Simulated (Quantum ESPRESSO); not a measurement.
# Angle-resolved view of the (001) face of hcp Zn (6-atom slab), part 6 of 6

How far below the vacuum do the levels of the (001) face of hcp Zn (6-atom slab) lie, and where along the normal do they sit?

Quantum ESPRESSO 7.5; DFT, PBEsol, plane waves, ultrasoft GBRV pseudopotentials, scalar-relativistic.

So far, work function, upper face (eV): step 5 (planar potential and vacuum level) 4.21.

### Step 8. Other settings: planar potential: mixing_beta = 0.7, mixing_mode = "plain" and ecutwfc = 50

Level of this step: DFT, PBEsol, plane waves, ultrasoft GBRV pseudopotentials, scalar-relativistic; changed: mixing_beta = 0.7, mixing_mode = "plain", ecutwfc = 50 (Quantum ESPRESSO).

pp.x writes the bare plus Hartree potential and average.x takes its planar mean, whose flat part in the vacuum is the vacuum level.

Input file pp.in:

```
&inputpp
  prefix = 'pes'
  outdir = './tmp'
  filplot = 'v.dat'
  plot_num = 11
/
```

Input file average.in:

```
1
v.dat
1.0
400
3
3.779
```

Launch:

```sh
$ OMP_NUM_THREADS=1 pp.x -in pp.in > pp.out
$ OMP_NUM_THREADS=1 average.x < average.in > average.out
```

The log of the run:

```text
[banner, memory and clock lines left out]
Program POST-PROC v.7.5 starts

          URL

     ./tmp/pes.save/

     IMPORTANT: XC functional enforced from input :
     Exchange-correlation= PBESOL
                           (   1   4  10   8   0   0   0)
     Any further DFT definition will be discarded
     Please, verify this is what you really want

     G-vector sticks info

     negative rho (up, down):  2.809E-04 0.000E+00

     Calling punch_plot, plot_num =  11
     Writing data to file  v.dat
     Message from routine chdens:
     namelist plot not found or invalid, exiting
```

Wall time 3.8 s (1 MPI rank of Intel Xeon at 2.50GHz (Skylake/Cascade Lake), shared host).

This step gave:

```
work function, upper face : 4.204 eV
work function, lower face : 4.204 eV
```

From the Fermi level. Planar mean, electrostatic potential against z:

z (Å), planar mean, electrostatic potential (eV) and a bar from the least value:
```
      0.0        4.2 ##############################
      0.5        4.2 ##############################
      1.0        4.2 ##############################
      1.5        4.2 ##############################
      2.0        4.2 ##############################
      2.5        4.2 ##############################
      3.0        4.2 ##############################
      3.5        4.2 ##############################
      4.0        4.2 ##############################
      4.5        4.1 ##############################
      5.0        3.8 #############################
      5.5        2.5 ###########################
      6.0       -2.0 ####################
      6.5      -12.7 ####
      7.0      -13.5 ###
      7.5       -3.3 ##################
      8.0        0.4 ########################
      8.5       -5.0 ################
      9.0      -14.5 #
      9.5      -11.7 #####
     10.0       -1.6 #####################
     10.5       -0.6 #######################
     11.0       -9.2 #########
     11.5      -15.2 
     12.0       -7.6 ############
     12.5        0.3 ########################
     13.0       -0.3 #######################
     13.5       -9.6 #########
     14.0      -15.1 
     14.5       -7.3 ############
     15.0       -0.1 #######################
     15.5       -2.8 ###################
     16.0      -13.1 ###
     16.5      -13.6 ###
     17.0       -3.2 ##################
     17.5        0.3 ########################
     18.0       -5.1 ################
     18.5      -14.4 #
     19.0      -11.2 ######
     19.5       -0.7 ######################
     20.0        2.9 ############################
     20.5        3.8 #############################
     21.0        4.1 ##############################
     21.5        4.2 ##############################
     22.0        4.2 ##############################
     22.5        4.2 ##############################
     23.0        4.2 ##############################
     23.5        4.2 ##############################
     24.0        4.2 ##############################
     24.5        4.2 ##############################
     25.0        4.2 ##############################
```

### Step 9. Outcome

| Property | Result |
| --- | --- |
| work function | 4.21 eV |

What this shows: The Fermi level of the (001) face of hcp Zn (6-atom slab) lies 4.21 eV below the vacuum. Only the strongest levels a point were stored, too few to count surface states. Small or evenly spaced maxima in the DOS and spectra can be ripples of the k-mesh or the slab's few quantum-well levels. The slab's own atoms span 11.9 Å, so bulk bands appear as a few quantum-well levels, and states of the two faces can mix.

[Logs are printed without paths, hosts, clocks, repeated set-up lines and the standing remarks that a program may print on its own settings, such as how far it seeks lower states.]

[Hosts, paths, dates, database ids (printed as entryN), source tags and the programs' standing remarks are cut or masked in the printed files.]

[Maps of the electrostatic potential energy from the unnamed code leave out the sawtooth potential of an applied field or a dipole correction, so their vacuum need not be flat; work functions include it.]
